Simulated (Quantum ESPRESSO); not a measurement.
# How the functional moves the magnetism of RbMnF3, part 2 of 3

How much do the magnetic results of RbMnF3 hang on the functional?

Quantum ESPRESSO 7.5; LDA with U = 4 eV on Mn d (ortho-atomic projectors); plane waves with GBRV 1.5 LDA potentials, no spin-orbit coupling (settings of the first rung).

So far, largest spin moment in the atom's sphere (μB): step 2 (rung 1, start ferro +, LDA GBRV, Quantum ESPRESSO) 4.23; step 3 (rung 1, start antiferro q=(0,0,1/2) +-, LDA GBRV, Quantum ESPRESSO) 4.22; step 4 (rung 2, start ferro +, PBEsol GBRV, Quantum ESPRESSO) 4.24.

### 5. Rung 2, start antiferro q=(0,0,1/2) +-

Level of this step: PBEsol with U = 4 eV on Mn d (ortho-atomic projectors); plane waves with GBRV 1.5 PBEsol potentials, no spin-orbit coupling (Quantum ESPRESSO).

pw.in reads:

```
&CONTROL
  calculation = 'scf'
  prefix = 'pwscf'
  outdir = './tmp'
  pseudo_dir = './pseudo'
  disk_io = 'nowf'
/
&SYSTEM
  ibrav = 0
  nat = 10
  ntyp = 4
  ecutwfc = 40
  ecutrho = 280
  nbnd = 59
  occupations = 'smearing'
  smearing = 'fd'
  degauss = 0.00999582
  nspin = 2
  starting_magnetization(1) = 0
  starting_magnetization(2) = 0.3
  starting_magnetization(3) = -0.3
  starting_magnetization(4) = 0
/
&ELECTRONS
  conv_thr = 2d-08
  electron_maxstep = 150
  mixing_beta = 0.3
/
ATOMIC_SPECIES
Rb     85.4678 rb_pbesol_v1.uspp.F.UPF
Mn1    54.9380 mn_pbesol_v1.5.uspp.F.UPF
Mn2    54.9380 mn_pbesol_v1.5.uspp.F.UPF
F      18.9984 f_pbesol_v1.4.uspp.F.UPF
CELL_PARAMETERS angstrom
   4.2324721400    0.0000000000    0.0000000000
   0.0000000000    4.2324721400    0.0000000000
   0.0000000000    0.0000000000    8.4649442800
ATOMIC_POSITIONS crystal
Rb      0.0000000000    0.0000000000    0.0000000000
Rb      0.0000000000    0.0000000000    0.5000000000
Mn1     0.5000000000    0.5000000000    0.2500000000
Mn2     0.5000000000    0.5000000000    0.7500000000
F       0.5000000000    0.0000000000    0.2500000000
F       0.5000000000    0.0000000000    0.7500000000
F       0.5000000000    0.5000000000    0.0000000000
F       0.5000000000    0.5000000000    0.5000000000
F       0.0000000000    0.5000000000    0.2500000000
F       0.0000000000    0.5000000000    0.7500000000
K_POINTS automatic
6 6 3 0 0 0
HUBBARD {ortho-atomic}
U Mn1-3d 4.0000
U Mn2-3d 4.0000
```

Command:

```sh
OMP_NUM_THREADS=1 mpirun -n 2 pw.x -nk 2 -in pw.in > pw.out
```

The program printed:

```text
     [... lines left out ...]
Program PWSCF v.7.5 starts
     [... lines left out ...]
     number of atoms/cell      =           10
     [... lines left out ...]
     number of electrons       =        90.00
     number of Kohn-Sham states=           59
     kinetic-energy cutoff     =      40.0000  Ry
     charge density cutoff     =     280.0000  Ry
     scf convergence threshold =      2.0E-08
     [... lines left out ...]
     16 Sym. Ops., with inversion, found ( 8 have fractional translation)
     [... lines left out ...]
     number of k points=    20  Fermi-Dirac smearing, width (Ry)=  0.0100
     [... lines left out ...]
     iteration # 11     ecut=    40.00 Ry     beta= 0.30
     [... lines left out ...]
     Magnetic moment per site  (integrated on atomic sphere of radius R)
     atom   1 (R=0.292)  charge=  7.3427  magn=  0.0000
     atom   2 (R=0.292)  charge=  7.3427  magn=  0.0000
     atom   3 (R=0.206)  charge= 12.3580  magn=  4.2349
     atom   4 (R=0.206)  charge= 12.3580  magn= -4.2349
     atom   5 (R=0.206)  charge=  6.7086  magn=  0.0493
     atom   6 (R=0.206)  charge=  6.7086  magn= -0.0493
     atom   7 (R=0.206)  charge=  6.7084  magn=  0.0000
     atom   8 (R=0.206)  charge=  6.7084  magn=  0.0000
     atom   9 (R=0.206)  charge=  6.7086  magn=  0.0493
     atom  10 (R=0.206)  charge=  6.7086  magn= -0.0493
     [... lines left out ...]
     Tr[ns(  3)] (up, down, total) =   4.98233  0.21065  5.19298
     [... lines left out ...]
     Tr[ns(  4)] (up, down, total) =   0.21065  4.98233  5.19298
     [... lines left out ...]
     the Fermi energy is     7.9391 ev
!    total energy              =    -820.31013616 Ry
     estimated scf accuracy    <          3.9E-09 Ry
     smearing contrib. (-TS)   =      -0.00000017 Ry
     [... lines left out ...]
     total magnetization       =    -0.00 Bohr mag/cell
     absolute magnetization    =     9.90 Bohr mag/cell
     convergence has been achieved in  11 iterations
```

Run time: 2.3 min. Hardware: 2 MPI ranks of Intel Xeon Platinum 8175M at 2.50GHz (Skylake/Cascade Lake), shared host; peak memory 0.71 GiB.

Numbers from this step:

```yaml
magnetization: 0 μB
final_state: antiferromagnetic
largest_moment: 4.235 μB
```

### 6. Rung 3, start ferro +

pw.in reads:

```
&CONTROL
  calculation = 'scf'
  prefix = 'pwscf'
  outdir = './tmp'
  pseudo_dir = './pseudo'
  disk_io = 'nowf'
/
&SYSTEM
  ibrav = 0
  nat = 5
  ntyp = 3
  ecutwfc = 40
  ecutrho = 280
  nbnd = 34
  occupations = 'smearing'
  smearing = 'fd'
  degauss = 0.00999582
  nspin = 2
  starting_magnetization(1) = 0
  starting_magnetization(2) = 0.3
  starting_magnetization(3) = 0
/
&ELECTRONS
  conv_thr = 1d-08
  electron_maxstep = 150
  mixing_beta = 0.3
/
ATOMIC_SPECIES
Rb     85.4678 rb_pbe_v1.uspp.F.UPF
Mn     54.9380 mn_pbe_v1.5.uspp.F.UPF
F      18.9984 f_pbe_v1.4.uspp.F.UPF
CELL_PARAMETERS angstrom
   4.2324721400    0.0000000000    0.0000000000
   0.0000000000    4.2324721400    0.0000000000
   0.0000000000    0.0000000000    4.2324721400
ATOMIC_POSITIONS crystal
Rb      0.0000000000    0.0000000000    0.0000000000
Mn      0.5000000000    0.5000000000    0.5000000000
F       0.5000000000    0.0000000000    0.5000000000
F       0.5000000000    0.5000000000    0.0000000000
F       0.0000000000    0.5000000000    0.5000000000
K_POINTS automatic
6 6 6 0 0 0
HUBBARD {ortho-atomic}
U Mn-3d 4.0000
```

The program printed:

```text
     [... lines left out ...]
Program PWSCF v.7.5 starts
     [... lines left out ...]
     number of atoms/cell      =            5
     [... lines left out ...]
     number of electrons       =        45.00
     number of Kohn-Sham states=           34
     kinetic-energy cutoff     =      40.0000  Ry
     charge density cutoff     =     280.0000  Ry
     scf convergence threshold =      1.0E-08
     [... lines left out ...]
     48 Sym. Ops., with inversion, found
     [... lines left out ...]
     number of k points=    20  Fermi-Dirac smearing, width (Ry)=  0.0100
     [... lines left out ...]
     iteration # 11     ecut=    40.00 Ry     beta= 0.30
     [... lines left out ...]
     Magnetic moment per site  (integrated on atomic sphere of radius R)
     atom   1 (R=0.292)  charge=  7.3516  magn=  0.0006
     atom   2 (R=0.206)  charge= 12.3646  magn=  4.2523
     atom   3 (R=0.206)  charge=  6.7263  magn=  0.0523
     atom   4 (R=0.206)  charge=  6.7263  magn=  0.0523
     atom   5 (R=0.206)  charge=  6.7263  magn=  0.0523
     [... lines left out ...]
     Tr[ns(  2)] (up, down, total) =   4.98398  0.20272  5.18670
     [... lines left out ...]
     the Fermi energy is     8.0956 ev
!    total energy              =    -410.64682378 Ry
     estimated scf accuracy    <          1.3E-09 Ry
     smearing contrib. (-TS)   =      -0.00000014 Ry
     [... lines left out ...]
     total magnetization       =     5.00 Bohr mag/cell
     absolute magnetization    =     5.01 Bohr mag/cell
     convergence has been achieved in  11 iterations
```

The job ended after 39 s (2 MPI ranks; peak memory 0.37 GiB).

This step gave:

```yaml
magnetization: 5 μB
final_state: ferromagnetic
largest_moment: 4.252 μB
```

### 7. Rung 3, start antiferro q=(0,0,1/2) +-

pw.in reads:

```
&CONTROL
  calculation = 'scf'
  prefix = 'pwscf'
  outdir = './tmp'
  pseudo_dir = './pseudo'
  disk_io = 'nowf'
/
&SYSTEM
  ibrav = 0
  nat = 10
  ntyp = 4
  ecutwfc = 40
  ecutrho = 280
  nbnd = 59
  occupations = 'smearing'
  smearing = 'fd'
  degauss = 0.00999582
  nspin = 2
  starting_magnetization(1) = 0
  starting_magnetization(2) = 0.3
  starting_magnetization(3) = -0.3
  starting_magnetization(4) = 0
/
&ELECTRONS
  conv_thr = 2d-08
  electron_maxstep = 150
  mixing_beta = 0.3
/
ATOMIC_SPECIES
Rb     85.4678 rb_pbe_v1.uspp.F.UPF
Mn1    54.9380 mn_pbe_v1.5.uspp.F.UPF
Mn2    54.9380 mn_pbe_v1.5.uspp.F.UPF
F      18.9984 f_pbe_v1.4.uspp.F.UPF
CELL_PARAMETERS angstrom
   4.2324721400    0.0000000000    0.0000000000
   0.0000000000    4.2324721400    0.0000000000
   0.0000000000    0.0000000000    8.4649442800
ATOMIC_POSITIONS crystal
Rb      0.0000000000    0.0000000000    0.0000000000
Rb      0.0000000000    0.0000000000    0.5000000000
Mn1     0.5000000000    0.5000000000    0.2500000000
Mn2     0.5000000000    0.5000000000    0.7500000000
F       0.5000000000    0.0000000000    0.2500000000
F       0.5000000000    0.0000000000    0.7500000000
F       0.5000000000    0.5000000000    0.0000000000
F       0.5000000000    0.5000000000    0.5000000000
F       0.0000000000    0.5000000000    0.2500000000
F       0.0000000000    0.5000000000    0.7500000000
K_POINTS automatic
6 6 3 0 0 0
HUBBARD {ortho-atomic}
U Mn1-3d 4.0000
U Mn2-3d 4.0000
```

The program printed:

```text
     [... lines left out ...]
Program PWSCF v.7.5 starts
     [... lines left out ...]
     number of atoms/cell      =           10
     [... lines left out ...]
     number of electrons       =        90.00
     number of Kohn-Sham states=           59
     kinetic-energy cutoff     =      40.0000  Ry
     charge density cutoff     =     280.0000  Ry
     scf convergence threshold =      2.0E-08
     [... lines left out ...]
     16 Sym. Ops., with inversion, found ( 8 have fractional translation)
     [... lines left out ...]
     number of k points=    20  Fermi-Dirac smearing, width (Ry)=  0.0100
     [... lines left out ...]
     iteration # 11     ecut=    40.00 Ry     beta= 0.30
     [... lines left out ...]
     Magnetic moment per site  (integrated on atomic sphere of radius R)
     atom   1 (R=0.292)  charge=  7.3516  magn= -0.0000
     atom   2 (R=0.292)  charge=  7.3516  magn= -0.0000
     atom   3 (R=0.206)  charge= 12.3657  magn=  4.2453
     atom   4 (R=0.206)  charge= 12.3657  magn= -4.2453
     atom   5 (R=0.206)  charge=  6.7261  magn=  0.0510
     atom   6 (R=0.206)  charge=  6.7261  magn= -0.0510
     atom   7 (R=0.206)  charge=  6.7258  magn=  0.0000
     atom   8 (R=0.206)  charge=  6.7258  magn=  0.0000
     atom   9 (R=0.206)  charge=  6.7261  magn=  0.0510
     atom  10 (R=0.206)  charge=  6.7261  magn= -0.0510
     [... lines left out ...]
     Tr[ns(  3)] (up, down, total) =   4.98317  0.20737  5.19054
     [... lines left out ...]
     Tr[ns(  4)] (up, down, total) =   0.20737  4.98317  5.19054
     [... lines left out ...]
     the Fermi energy is     8.1435 ev
!    total energy              =    -821.29505413 Ry
     estimated scf accuracy    <          4.2E-09 Ry
     smearing contrib. (-TS)   =      -0.00000009 Ry
     [... lines left out ...]
     total magnetization       =     0.00 Bohr mag/cell
     absolute magnetization    =     9.90 Bohr mag/cell
     convergence has been achieved in  11 iterations
```

Wall time 2.6 min (2 MPI ranks); peak memory 0.7 GiB.

Numbers from this step:

```yaml
magnetization: 0 μB
final_state: antiferromagnetic
largest_moment: 4.245 μB
```

### 8. Rung 4, start ferro +

pw.in reads:

```
&CONTROL
  calculation = 'scf'
  prefix = 'pwscf'
  outdir = './tmp'
  pseudo_dir = './pseudo'
  disk_io = 'nowf'
/
&SYSTEM
  ibrav = 0
  nat = 5
  ntyp = 3
  ecutwfc = 40
  ecutrho = 280
  nbnd = 34
  input_dft = 'wc'
  occupations = 'smearing'
  smearing = 'fd'
  degauss = 0.00999582
  nspin = 2
  starting_magnetization(1) = 0
  starting_magnetization(2) = 0.3
  starting_magnetization(3) = 0
/
&ELECTRONS
  conv_thr = 1d-08
  electron_maxstep = 150
  mixing_beta = 0.3
/
ATOMIC_SPECIES
Rb     85.4678 rb_pbe_v1.uspp.F.UPF
Mn     54.9380 mn_pbe_v1.5.uspp.F.UPF
F      18.9984 f_pbe_v1.4.uspp.F.UPF
CELL_PARAMETERS angstrom
   4.2324721400    0.0000000000    0.0000000000
   0.0000000000    4.2324721400    0.0000000000
   0.0000000000    0.0000000000    4.2324721400
ATOMIC_POSITIONS crystal
Rb      0.0000000000    0.0000000000    0.0000000000
Mn      0.5000000000    0.5000000000    0.5000000000
F       0.5000000000    0.0000000000    0.5000000000
F       0.5000000000    0.5000000000    0.0000000000
F       0.0000000000    0.5000000000    0.5000000000
K_POINTS automatic
6 6 6 0 0 0
HUBBARD {ortho-atomic}
U Mn-3d 4.0000
```

The program printed:

```text
     [... lines left out ...]
Program PWSCF v.7.5 starts
     [... lines left out ...]
     number of atoms/cell      =            5
     [... lines left out ...]
     number of electrons       =        45.00
     number of Kohn-Sham states=           34
     kinetic-energy cutoff     =      40.0000  Ry
     charge density cutoff     =     280.0000  Ry
     scf convergence threshold =      1.0E-08
     [... lines left out ...]
     48 Sym. Ops., with inversion, found
     [... lines left out ...]
     number of k points=    20  Fermi-Dirac smearing, width (Ry)=  0.0100
     [... lines left out ...]
     iteration # 11     ecut=    40.00 Ry     beta= 0.30
     [... lines left out ...]
     Magnetic moment per site  (integrated on atomic sphere of radius R)
     atom   1 (R=0.292)  charge=  7.3401  magn=  0.0005
     atom   2 (R=0.206)  charge= 12.3552  magn=  4.2409
     atom   3 (R=0.206)  charge=  6.7100  magn=  0.0500
     atom   4 (R=0.206)  charge=  6.7100  magn=  0.0500
     atom   5 (R=0.206)  charge=  6.7100  magn=  0.0500
     [... lines left out ...]
     Tr[ns(  2)] (up, down, total) =   4.98289  0.20472  5.18761
     [... lines left out ...]
     the Fermi energy is     7.8761 ev
!    total energy              =    -410.19463269 Ry
     estimated scf accuracy    <          2.0E-09 Ry
     smearing contrib. (-TS)   =      -0.00000028 Ry
     [... lines left out ...]
     total magnetization       =     5.00 Bohr mag/cell
     absolute magnetization    =     5.01 Bohr mag/cell
     convergence has been achieved in  11 iterations
```

The job ended after 38 s (2 MPI ranks; peak memory 0.33 GiB; 76 s of CPU time).

This step gave:

```yaml
magnetization: 5 μB
final_state: ferromagnetic
largest_moment: 4.241 μB
```

### 9. Rung 4, start antiferro q=(0,0,1/2) +-

pw.in reads:

```
&CONTROL
  calculation = 'scf'
  prefix = 'pwscf'
  outdir = './tmp'
  pseudo_dir = './pseudo'
  disk_io = 'nowf'
/
&SYSTEM
  ibrav = 0
  nat = 10
  ntyp = 4
  ecutwfc = 40
  ecutrho = 280
  nbnd = 59
  input_dft = 'wc'
  occupations = 'smearing'
  smearing = 'fd'
  degauss = 0.00999582
  nspin = 2
  starting_magnetization(1) = 0
  starting_magnetization(2) = 0.3
  starting_magnetization(3) = -0.3
  starting_magnetization(4) = 0
/
&ELECTRONS
  conv_thr = 2d-08
  electron_maxstep = 150
  mixing_beta = 0.3
/
ATOMIC_SPECIES
Rb     85.4678 rb_pbe_v1.uspp.F.UPF
Mn1    54.9380 mn_pbe_v1.5.uspp.F.UPF
Mn2    54.9380 mn_pbe_v1.5.uspp.F.UPF
F      18.9984 f_pbe_v1.4.uspp.F.UPF
CELL_PARAMETERS angstrom
   4.2324721400    0.0000000000    0.0000000000
   0.0000000000    4.2324721400    0.0000000000
   0.0000000000    0.0000000000    8.4649442800
ATOMIC_POSITIONS crystal
Rb      0.0000000000    0.0000000000    0.0000000000
Rb      0.0000000000    0.0000000000    0.5000000000
Mn1     0.5000000000    0.5000000000    0.2500000000
Mn2     0.5000000000    0.5000000000    0.7500000000
F       0.5000000000    0.0000000000    0.2500000000
F       0.5000000000    0.0000000000    0.7500000000
F       0.5000000000    0.5000000000    0.0000000000
F       0.5000000000    0.5000000000    0.5000000000
F       0.0000000000    0.5000000000    0.2500000000
F       0.0000000000    0.5000000000    0.7500000000
K_POINTS automatic
6 6 3 0 0 0
HUBBARD {ortho-atomic}
U Mn1-3d 4.0000
U Mn2-3d 4.0000
```

The program printed:

```text
     [... lines left out ...]
Program PWSCF v.7.5 starts
     [... lines left out ...]
     number of atoms/cell      =           10
     [... lines left out ...]
     number of electrons       =        90.00
     number of Kohn-Sham states=           59
     kinetic-energy cutoff     =      40.0000  Ry
     charge density cutoff     =     280.0000  Ry
     scf convergence threshold =      2.0E-08
     [... lines left out ...]
     16 Sym. Ops., with inversion, found ( 8 have fractional translation)
     [... lines left out ...]
     number of k points=    20  Fermi-Dirac smearing, width (Ry)=  0.0100
     [... lines left out ...]
     iteration # 11     ecut=    40.00 Ry     beta= 0.30
     [... lines left out ...]
     Magnetic moment per site  (integrated on atomic sphere of radius R)
     atom   1 (R=0.292)  charge=  7.3401  magn= -0.0000
     atom   2 (R=0.292)  charge=  7.3401  magn= -0.0000
     atom   3 (R=0.206)  charge= 12.3563  magn=  4.2339
     atom   4 (R=0.206)  charge= 12.3563  magn= -4.2339
     atom   5 (R=0.206)  charge=  6.7098  magn=  0.0488
     atom   6 (R=0.206)  charge=  6.7098  magn= -0.0488
     atom   7 (R=0.206)  charge=  6.7096  magn=  0.0000
     atom   8 (R=0.206)  charge=  6.7096  magn=  0.0000
     atom   9 (R=0.206)  charge=  6.7098  magn=  0.0488
     atom  10 (R=0.206)  charge=  6.7098  magn= -0.0488
     [... lines left out ...]
     Tr[ns(  3)] (up, down, total) =   4.98212  0.20943  5.19155
     [... lines left out ...]
     Tr[ns(  4)] (up, down, total) =   0.20943  4.98212  5.19155
     [... lines left out ...]
     the Fermi energy is     7.9341 ev
!    total energy              =    -820.39054198 Ry
     estimated scf accuracy    <          1.2E-09 Ry
     smearing contrib. (-TS)   =      -0.00000017 Ry
     [... lines left out ...]
     total magnetization       =     0.00 Bohr mag/cell
     absolute magnetization    =     9.90 Bohr mag/cell
     convergence has been achieved in  11 iterations
```

Run time: 2.5 min. Hardware: 2 MPI ranks; peak memory 0.71 GiB; 4.9 min of CPU time.

Read from the output:

| Item | Value |
| --- | --- |
| magnetization | 0 μB |
| final state | antiferromagnetic |
| largest moment | 4.234 μB |

### 10. Rung 5, start ferro +

pw.in reads:

```
&CONTROL
  calculation = 'scf'
  prefix = 'pwscf'
  outdir = './tmp'
  pseudo_dir = './pseudo'
  disk_io = 'nowf'
/
&SYSTEM
  ibrav = 0
  nat = 5
  ntyp = 3
  ecutwfc = 40
  ecutrho = 280
  nbnd = 34
  input_dft = 'revpbe'
  occupations = 'smearing'
  smearing = 'fd'
  degauss = 0.00999582
  nspin = 2
  starting_magnetization(1) = 0
  starting_magnetization(2) = 0.3
  starting_magnetization(3) = 0
/
&ELECTRONS
  conv_thr = 1d-08
  electron_maxstep = 150
  mixing_beta = 0.3
/
ATOMIC_SPECIES
Rb     85.4678 rb_pbe_v1.uspp.F.UPF
Mn     54.9380 mn_pbe_v1.5.uspp.F.UPF
F      18.9984 f_pbe_v1.4.uspp.F.UPF
CELL_PARAMETERS angstrom
   4.2324721400    0.0000000000    0.0000000000
   0.0000000000    4.2324721400    0.0000000000
   0.0000000000    0.0000000000    4.2324721400
ATOMIC_POSITIONS crystal
Rb      0.0000000000    0.0000000000    0.0000000000
Mn      0.5000000000    0.5000000000    0.5000000000
F       0.5000000000    0.0000000000    0.5000000000
F       0.5000000000    0.5000000000    0.0000000000
F       0.0000000000    0.5000000000    0.5000000000
K_POINTS automatic
6 6 6 0 0 0
HUBBARD {ortho-atomic}
U Mn-3d 4.0000
```

The program printed:

```text
     [... lines left out ...]
Program PWSCF v.7.5 starts
     [... lines left out ...]
     number of atoms/cell      =            5
     [... lines left out ...]
     number of electrons       =        45.00
     number of Kohn-Sham states=           34
     kinetic-energy cutoff     =      40.0000  Ry
     charge density cutoff     =     280.0000  Ry
     scf convergence threshold =      1.0E-08
     [... lines left out ...]
     48 Sym. Ops., with inversion, found
     [... lines left out ...]
     number of k points=    20  Fermi-Dirac smearing, width (Ry)=  0.0100
     [... lines left out ...]
     iteration # 10     ecut=    40.00 Ry     beta= 0.30
     [... lines left out ...]
     Magnetic moment per site  (integrated on atomic sphere of radius R)
     atom   1 (R=0.292)  charge=  7.3657  magn=  0.0006
     atom   2 (R=0.206)  charge= 12.3695  magn=  4.2612
     atom   3 (R=0.206)  charge=  6.7425  magn=  0.0488
     atom   4 (R=0.206)  charge=  6.7425  magn=  0.0488
     atom   5 (R=0.206)  charge=  6.7425  magn=  0.0488
     [... lines left out ...]
     Tr[ns(  2)] (up, down, total) =   4.98462  0.19880  5.18342
     [... lines left out ...]
     the Fermi energy is     8.3084 ev
!    total energy              =    -410.83144150 Ry
     estimated scf accuracy    <          4.7E-09 Ry
     smearing contrib. (-TS)   =      -0.00000007 Ry
     [... lines left out ...]
     total magnetization       =     5.00 Bohr mag/cell
     absolute magnetization    =     5.01 Bohr mag/cell
     convergence has been achieved in  10 iterations
```

The job ended after 35 s (2 MPI ranks; peak memory 0.36 GiB).

Read from the output:

```yaml
magnetization: 5 μB
final_state: ferromagnetic
largest_moment: 4.261 μB
```

(Part 2 of 3 ends here.)

[Logs and program files are shortened in this print: banners, set-up blocks, solver, clock and traceback lines can be left out without a mark of their own.]

[Logs are printed without paths, hosts, clocks, repeated set-up lines and the standing remarks that a program may print on its own settings, such as how far it seeks lower states.]

[Hosts, paths, dates, database ids (printed as entryN), source tags and the programs' standing remarks are cut or masked in the printed files.]

[Where a cell is said to come from a database of computed structures, the database is the Materials Project.]
